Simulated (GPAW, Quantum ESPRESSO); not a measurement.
```xyz
12
Lattice="-2.547 2.547 5.682 2.547 -2.547 5.682 2.547 2.547 -5.682" Properties=species:S:1:pos:R:3 pbc="T T T" subject="V K ELNES/XANES of YVO4 (I4_1/a) from DFT" method="X-ray absorption from dipole matrix elements to empty bands, plane-wave PAW LDA (and 1 further level or step)" program="GPAW 26.7.0" settings_of_one_run="absorber element V, edge K, core hole FCH, cutoff 500 eV, 4×4×4 k-mesh, smearing width 0.02 eV, collinear spin, charge keyword 0 e, hole distance 5.095 Å, k mesh spectrum 5×5×5, empty bands 111, core width tabulated 1.01 eV, starting moments 0 0 2 -2 0 0 0 0 0 0 0 0 μB" cost="5 runs, 19 min in all on 4 MPI ranks of Arm Neoverse V2, shared host (the runs of this entry)" notes="The same cell was also set up in Quantum ESPRESSO; that part failed, was judged unsound or used a data set known to give false states; its runs are listed without their results. The holes are only 5.1 Å apart, so the shape is probably not converged with cell size; no larger cell was run here. The mesh is coarse (0.27 Å⁻¹ between points), so small maxima may be mesh ripples. The structure is a computed Materials Project entry and may be a hypothetical form." absorber_and_edge="V K, atom 3 of the ground-state input (counted from 1)" surroundings="4 O at 1.76 Å (tetrahedral, site symmetry -4)" highest_intensity_below_24_ev="1.6 eV above the zero, height 2.86" photon_energy_of_the_zero_spin_polarised_hole_raw="5447.8 eV (LDA puts this hole about 14 eV below PBE, itself good to a few eV)"
Y     0.000    0.000    5.682
Y     2.547    0.000    2.841
V     0.000    0.000    0.000
V     0.000    2.547    2.841
O     1.245   -0.744    7.609
O     1.303    3.292    1.926
O     0.744    3.792   -0.915
O     1.803   -1.245    4.768
O     1.303    0.744    0.915
O     1.245    1.803    6.597
O     1.803    1.303   -1.926
O     0.744    1.245    3.756
```

[Logs are printed without paths, hosts, clocks, repeated set-up lines and the standing remarks that a program may print on its own settings, such as how far it seeks lower states.]

[Hosts, paths, dates, database ids (printed as entryN), source tags and the programs' standing remarks are cut or masked in the printed files.]

[Lists of maxima count a maximum above −3 eV only where it reaches 4 % of the highest in the window and stands out from its surroundings by 2 % of it (1.5 % where it reaches 55 %); shoulders and weaker maxima are passed over, and of the rest the first, up to two pre-edge ones and the few strongest are named.]

[This study's Quantum ESPRESSO runs used version 7.5.]
